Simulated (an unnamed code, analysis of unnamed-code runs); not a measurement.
# V_F (0) in a 48-atom cell of KAuF4 (I4/mcm), part 2 of 2

How does the lattice of KAuF4 (I4/mcm) respond to V_F at charge 0, and which states lie at the filling edge? The model is a cell of 48 host atoms with 1 F taken out.

unnamed code; plane-wave PAW DFT, PBEsol; relaxation and single points of a defect supercell.

So far: The starting structure; Relaxation, PBEsol.

**3. Levels and charges at this geometry**

Level of this step: plane-wave PAW DFT, PBEsol; single point of a neutral defect supercell on the structure relaxed with PBEsol (unnamed code).

This run also reports how far each state near the gap is spread, and the spin density at the nuclei.

Input file q0_M1.point/input.yaml:

```yaml
crystal:
  checkpoint: "../q0_M1.relax_smeared.run"
  host: checkpoint
basis:
  ecutwfc: 420
  xc_grid: 2
hamiltonian:
  xc: pbesol
kpoints:
  mp_grid: { grid: [1, 1, 1] }
magnetization:
  spin_polarized: true
  initial_magnetization: 1
  spin_locking: { lock_magnetization: hard }
scf:
  occupations: { method: fermi_dirac, width: 0.01 }
  max_iter: 60
output:
  forces: true
  eigenvalues: true
  charged_corrections:
    epsilon: [2.29, 2.29, 2.43]
    static_epsilon: [4.58, 4.58, 4.68]
    defect_position: [0.410765, 0.25, 0.380551]
  eigenstates: { localisation: true }
  populations: true
  efg: {}
  band_densities: [{ bands: [v1, v1] }, { bands: [c1, c1] }]
  write_density: true
  write_potential: true
  volumetric_format: npy
  elf: true
checkpoint:
  read: "../q0_M1.relax_smeared.run"
  write: "../q0_M1.point.run"
  compress: false
  write_wavefunctions: false
  write_every: 100000
```

Run with:

```sh
dft run input.yaml --threads 4 --pin off --max-ram 7536MiB --backend cpu --events-out ev --progress --plain --runs-dir out
```

Numbers of over 12 decimals in the logs are rounded to 6 here.

Output:

```text
[...]
crystal.checkpoint: the structure is that of <dir>, a `relax` run, at its step 10: its result, under pbesol at a charge of 0 e; 47 atoms read, 0 with a starting moment; crystal.structure_sha256 for this input is
Au: output.efg is read without spin–orbit coupling, which moves field gradients at and beside such atoms by some per cent and up to a factor of two; PAW files take it under magnetization.noncollinear and magnetization.spin_orbit
[...]
Crystal: 47 atoms, lattice volume = 829.803 Å³
Basis set: ecut = 420 eV, 16165 PW (Γ), exchange–correlation on 120×120×160 points (8 copies of the dense FFT grid, shifted against one another)
Bands: 268, of which v1, the nominal top of the filled ones, is band 221 counted from 1 (220 counted from 0)
Symmetry: 1 space group operations
[...]
k-points: 1
[...]
Stability of the state it starts from, as read at its close in the collinear treatment: not read negative (Ritz values of 1 − χ₀K, real part plus size of imaginary part, from 1.0 to 1.3, by its mixing steps under no symmetry); [...]
Starting moments: Σ|m| = 1 μB on 47 of 47 sites; this step starts from the density that it was given
[...]
SCF iter   1: F=—  HF=-140994.494878 eV  |F-HF|=—  |Δ(HF+E_count)|=         —  Δρ=8.53e-7 (↑8.38e-7 ↓8.53e-7)  dr2=3.57e-8  dr2_m=8.24e-11  M=1.000 μB ∫|m|=1.064 μB  β_m=0.30  ethr=2.56e-11  ⟨swp⟩=4.0  Hψ=1357  notcnv=0
[...]
SCF iter   2: F=-140994.494878 eV  HF=-140994.494878 eV  |F-HF|=2.56e-8  |Δ(HF+E_count)|=   1.17e-8  Δρ=5.95e-7 (↑5.94e-7 ↓5.95e-7)  dr2=2.25e-8  dr2_m=4.23e-11  M=1.000 μB ∫|m|=1.064 μB  ethr=8.10e-12  ⟨swp⟩=7.0  Hψ=2523  notcnv=0
SCF 1 converged in 2 iterations: F = -140994.494878 eV  dr2 = 2.25e-8
[...]
SCF converged after 2 iterations
[...]
Magnetization: 1.0000 μB (221.0000 up, 220.0000 down)
Absolute magnetization: 1.0594 μB (∫|ρ↑−ρ↓|, with the PAW one-centre terms)
[...]
Per-site moments (μB) at R_I (Å): [(0.000709515, 1.069266), (0.000144838, 1.086748), (0.00030443, 1.090386), [... 44 left out ...]
Free energy (F): -140994.494878 eV
[...]
Internal energy: -140994.494878 eV  (E = F + TS)
E sigma→0 (E₀):  -140994.494878 eV
Fermi energy:    3.835833 (↑ 4.173004, ↓ 3.621243) eV
[...]
--- Forces (eV/Å), atoms counted from 1 ---
  atom   1  K      0.00085366    -0.00126512     0.00235295
  atom   2  K      0.00030210    -0.00011257     0.00008242
  atom   3  K     -0.00102786     0.00093674     0.00074091
  [... 4 atoms left out ...]
  atom   8  K      0.00120534    -0.00104127     0.00076623
  atom   9  Au    -0.00575310    -0.00315989    -0.00083890
  [... 5 atoms left out ...]
  atom  15  Au     0.00851688     0.00750657     0.00093752
  [... 5 atoms left out ...]
  atom  21  F      0.00099113    -0.00022779    -0.00116875
  [... 7 atoms left out ...]
  atom  29  F      0.00073567    -0.00003838     0.00027403
  atom  30  F     -0.00115525    -0.00178469     0.00001452
  [... 1 atom left out ...]
  atom  32  F      0.00163035     0.00029273     0.00376145
  [... 12 atoms left out ...]
  atom  45  F     -0.00042396     0.00137918     0.00075619
  atom  46  F     -0.00236211    -0.00105812     0.00023622
  [... 1 atom left out ...]
  max |Σ_I F_I| component: 1.03e-4 eV/Å
--- PAW observables at the nuclei: V_zz in 10²¹ V/m², potentials from the cell's mean, atoms counted from 1 ---
  [... 4 lines on atoms farther from the defect left out ...]
  atom   3  K  V_zz =    +1.438982   η = 0.2027   by run symmetry: allowed
            electrostatic potential = -2065.125800 V   contact ρ = 34664.745199 e/Å³   contact ρ_s (e/Å³): all electrons +0.013803, valence +0.013851
  [... 8 lines on atoms farther from the defect left out ...]
  atom   8  K  V_zz =    +1.438752   η = 0.2019   by run symmetry: allowed
[...]
atom   9  Au V_zz =   +17.805733   η = 0.5439   by run symmetry: allowed
[...]
atom  15  Au V_zz =   -26.056699   η = 0.0578   by run symmetry: allowed
[...]
atom  21  F  V_zz =   +18.340224   η = 0.0137   by run symmetry: allowed
[...]
atom  29  F  V_zz =   +22.265442   η = 0.0495   by run symmetry: allowed
[...]
atom  30  F  V_zz =   +22.293234   η = 0.0734   by run symmetry: allowed
[...]
atom  32  F  V_zz =   +18.107032   η = 0.0395   by run symmetry: allowed
[...]
atom  45  F  V_zz =   +22.266486   η = 0.0495   by run symmetry: allowed
[...]
atom  46  F  V_zz =   +22.292724   η = 0.0734   by run symmetry: allowed
[...]
--- Band table (eV) ---
[...]
--- Löwdin populations: 47 sites ---
  site symbol       q [e]    m [muB]
     0      K      8.1599     0.0009
     1      K      8.1596     0.0001
     2      K      8.1559     0.0045
  [... 4 atoms left out ...]
     7      K      8.1559     0.0045
     8     Au     17.9204     0.5704
  [... 5 atoms left out ...]
    14     Au     17.4862     0.0005
  [... 5 atoms left out ...]
    20      F      7.5795     0.0520
  [... 7 atoms left out ...]
    28      F      7.5332     0.0030
    29      F      7.5357     0.0001
  [... 1 atom left out ...]
    31      F      7.5780     0.0516
  [... 12 atoms left out ...]
    44      F      7.5332     0.0030
    45      F      7.5357     0.0001
  [... 1 atom left out ...]
  spilling = 0.004114 (of n_electrons = 441.000000)
--- Band densities, each state counted as filled ---
  window                                       electrons  max residual (eV)  cut levels
  bands: [v1, v1]                    1.000000 + 1.000000             3.5e-5           0
  bands: [c1, c1]                    1.000000 + 1.000000             9.5e-6           0
```

The job ended after 5.5 s (4 threads of AMD EPYC 9R45, shared host; peak memory 1.5 GiB).

States next to the filling edge at the first k-point, on the run's own zero (eigenstates.tsv). The participation number counts the atoms that a state is spread over, of 47; bands count from 0.

| spin | band | energy (eV) | occupation | participation | largest share on | share |
| --- | --- | --- | --- | --- | --- | --- |
| down | 214 | 2.391 | 1.00 | 8.6 | Au10 | 0.26 |
| down | 215 | 2.483 | 1.00 | 9.8 | Au12 | 0.20 |
| down | 216 | 2.496 | 1.00 | 9.8 | Au15 | 0.19 |
| down | 217 | 2.681 | 1.00 | 4.9 | Au9 | 0.38 |
| down | 218 | 2.822 | 1.00 | 2.5 | Au9 | 0.56 |
| down | 219 | 2.967 | 1.00 | 3.4 | Au9 | 0.46 |
| down | 220 | 4.276 | 0.00 | 2.5 | Au9 | 0.57 |
| down | 221 | 4.951 | 0.00 | 13.3 | Au13 | 0.15 |
| down | 222 | 4.999 | 0.00 | 8.0 | Au10 | 0.23 |
| down | 223 | 5.071 | 0.00 | 12.8 | Au16 | 0.15 |
| down | 224 | 5.140 | 0.00 | 4.3 | Au11 | 0.43 |
| up | 215 | 2.483 | 1.00 | 9.9 | Au12 | 0.20 |
| up | 216 | 2.496 | 1.00 | 9.8 | Au15 | 0.19 |
| up | 217 | 2.543 | 1.00 | 7.4 | Au9 | 0.25 |
| up | 218 | 2.713 | 1.00 | 2.6 | Au9 | 0.55 |
| up | 219 | 2.812 | 1.00 | 3.7 | Au9 | 0.44 |
| up | 220 | 3.396 | 1.00 | 2.8 | Au9 | 0.56 |
| up | 221 | 4.950 | 0.00 | 13.3 | Au13 | 0.15 |
| up | 222 | 4.996 | 0.00 | 8.1 | Au10 | 0.23 |
| up | 223 | 5.071 | 0.00 | 12.8 | Au16 | 0.15 |
| up | 224 | 5.136 | 0.00 | 4.3 | Au11 | 0.42 |
| up | 225 | 5.210 | 0.00 | 12.8 | Au14 | 0.15 |

Under PBEsol at the zone centre alone, the highest filled state is spin up, spread over 3 of 47 atoms, and the lowest empty one, 0.88 eV above it, is spin down, spread over 3 of 47 atoms.

Löwdin populations of the atoms near the centre, and their excess over far atoms of the same element, which can also hold differences between inequivalent host sites (the log counts sites from 0):

```csv
atom,distance from the centre (Å),electrons,excess
Au9,1.98,17.920,0.431
F32,2.60,7.578,0.049
K8,2.84,8.156,-0.004
F21,2.84,7.580,0.051
K3,2.85,8.156,-0.004
F30,3.12,7.536,0.007
F46,3.13,7.536,0.007
F45,3.16,7.533,0.004
```

The largest moments in the atoms' spheres: Au9 0.35, F17 0.24, F32 0.04, F21 0.04, F29 0.00, F45 0.00 μB.

Contact couplings A = (2/3) μ0 ge μB gN μN ρs / (2S h), for each element's most abundant magnetic isotope:

| atom | isotope | distance from the centre (Å) | contact spin density (e/Å³) | A (MHz) |
| --- | --- | --- | --- | --- |
| F17 | 19F | 4.06 | 0.619 | 386.2 |
| Au9 | 197Au | 1.98 | 31.3 | 361.1 |
| F21 | 19F | 2.84 | 0.0503 | 31.3 |
| F32 | 19F | 2.60 | 0.0398 | 24.8 |
| F45 | 19F | 3.16 | 0.0384 | 23.9 |
| F29 | 19F | 3.17 | 0.0383 | 23.9 |
| F26 | 19F | 7.05 | 0.0106 | 6.6 |
| F37 | 19F | 4.19 | 0.00543 | 3.4 |
| F41 | 19F | 4.18 | 0.00540 | 3.4 |
| F19 | 19F | 3.27 | 0.00400 | 2.5 |

Spin density in the ac plane at fractional y = 0.250, through the centre, with atoms of Au and F within 0.45 Å of it.

Ten even steps from '_' (-0.03 × 1e-1 e/Å³) to '@' (5.16 × 1e-1 e/Å³), each cell a mean:
```
________________________________________________
________________________________________________
________________________________________________
________________________________________________
________________________________________________
________________________________________________
________________________________________________
..::____________________________________________
==@@%%::__________..__..________________________
__--@@::__________::....________________________
________====::--________________________________
________--****==________________________________
________==**==**--..____________________________
________..__::++--..____________________________
__..::________....______________________________
__....__________________________________________
________________________________________________
________________________________________________
________________________________________________
________________________________________________
________________________________________________
________________________________________________
________________________________________________
________________________________________________
```
Columns run along a (8.6 Å), rows up along c (11.3 Å). Atoms in or near the plane, at fractional coordinates: Au at (0.24, 0.50), Au at (0.75, 0.00), Au at (0.25, 0.00), Au at (0.75, 0.50), F at (0.07, 0.63), F at (0.59, 0.13), F at (0.08, 0.38), F at (0.59, 0.89), F at (0.91, 0.88), F at (0.42, 0.61), F at (0.91, 0.12).

Electrostatic potential energy in the ac plane at fractional y = 0.250, through the centre, with atoms of Au and F within 0.45 Å of it. With pseudopotentials it is smooth inside the atoms' cores, unlike the true potential.

Ten even steps from '0' (-46 eV) to '9' (10 eV), each cell a mean:
```
999730014899998620004899
999975458999853564456447
999999899999610278884014
999999999999843699997436
999999999999999999999999
999999999999999999999999
999999999999999999999999
856899999989999999999999
411599997214899999999999
622687786113899987789999
998741136668999841137999
998500004899999610004899
998610015899999620015899
965664458999999864358999
510388899999999998899999
732599999999999999999999
999999999999999999999999
999999999999999999999999
999999999999999999999999
999999999999975799999768
999999999999721289995114
999987678999831377675115
999841026899997731025789
999710003899998610003899
```
Columns run along a (8.6 Å; values clipped at the 3rd and 97th percentile), rows up along c (11.3 Å). Atoms in or near the plane, at fractional coordinates: Au at (0.24, 0.50), Au at (0.75, 0.00), Au at (0.25, 0.00), Au at (0.75, 0.50), F at (0.07, 0.63), F at (0.59, 0.13), F at (0.08, 0.38), F at (0.59, 0.89), F at (0.91, 0.88), F at (0.42, 0.61), F at (0.91, 0.12).

Valence density in the ac plane at fractional y = 0.250, through the centre, with atoms of Au and F within 0.45 Å of it. It is the smooth field of the valence electrons, not physical close to the nuclei.

Ten even steps from '0' (0 e/Å³) to '9' (13 e/Å³), each cell a mean:
```
000025641000000025731000
000001110000023101101220
000000000000158300002772
000000000000023100001331
000000000000000000000000
000000000000000000000000
000000000000000000000000
011000000000000000000000
276100000352000000000000
143100001473000000000000
000013310110000013420000
000048951000000048951000
000037741000000036741000
011101100000000001110000
167200000000000000000000
134100000000000000000000
000000000000000000000000
000000000000000000000000
000000000000000000000000
000000000000011100000110
000000000000148300001672
000000000000035200001452
000014430000000013420000
000038962000000038951000
```
Columns run along a (8.6 Å), rows up along c (11.3 Å). Atoms in or near the plane, at fractional coordinates: Au at (0.24, 0.50), Au at (0.75, 0.00), Au at (0.25, 0.00), Au at (0.75, 0.50), F at (0.07, 0.63), F at (0.59, 0.13), F at (0.08, 0.38), F at (0.59, 0.89), F at (0.91, 0.88), F at (0.42, 0.61), F at (0.91, 0.12).

From the caveats of place-levels on the PBEsol run of this state at the zone centre alone, each cut to its opening words:

- charge 0 (1 μB): its only k-point is the zone centre, where a defect's energies can be off by tenths of an eV or more
- charge 0 (1 μB): its displacements don't fall off away from the defect: farther atoms stand 0.064 Å off the host's places
- charge 0 (1 μB): flagged: stability check not made

**4. Summary of results**

```
charge                                                                 : 0
total moment                                                           : 1.00 μB, locked in the input
energy gained in the first finished relaxation of this state as set up : 0.95 eV, from the randomly displaced start
largest displacement from the ideal sites                              : 0.21 Å
atoms nearest to the centre                                            : Au 1.98, F 2.60, K 2.84, F 2.84, K 2.85, F 3.12, F 3.13, F 3.16, F 3.17, Au 3.17 Å
highest filled state at the first k-point                              : spin up, spread over 3 of 47 atoms
lowest empty state at the first k-point                                : 0.88 eV above it, spin down, spread over 3 of 47 atoms
largest moment in an atom's sphere                                     : 0.35 μB on Au9
largest contact hyperfine coupling                                     : 386 MHz (19F, F17)
```

**Reading.** At charge 0 the cell relaxes by 0.95 eV from its start (a figure that depends in part on that start) in its first finished relaxation; after the last one (PBEsol) atoms stand up to 0.21 Å from the ideal sites; at the first k-point the highest filled state is spread over 3 of 47 atoms and the lowest empty one lies 0.88 eV above it. place-levels (PBEsol) holds charge 0 at 1 μB. The energy fell by 0.946 eV from the randomly displaced start; against the sites as typed, F17 ends farthest off, by 0.21 Å, once the mean shift is taken out. What this leaves open: sampling at the zone centre alone can move energies of charged and open-shell states by tenths of an eV or more in cells of this size; the images are only 8.6 Å apart; PBEsol makes the gap too small and tends to spread out bound carriers; spin–orbit coupling, which can matter with heavy atoms, is left out.

[Logs are printed without paths, hosts, clocks, repeated set-up lines and the standing remarks that a program may print on its own settings, such as how far it seeks lower states.]

[Hosts, paths, dates, database ids (printed as entryN), source tags and the programs' standing remarks are cut or masked in the printed files.]

[A defect's name tells the site on which it was built; relaxed atoms can leave that site.]

[For some hosts the program warned that the k-mesh of the response run may be too coarse for force constants and the static dielectric constant; such warnings are not shown here.]
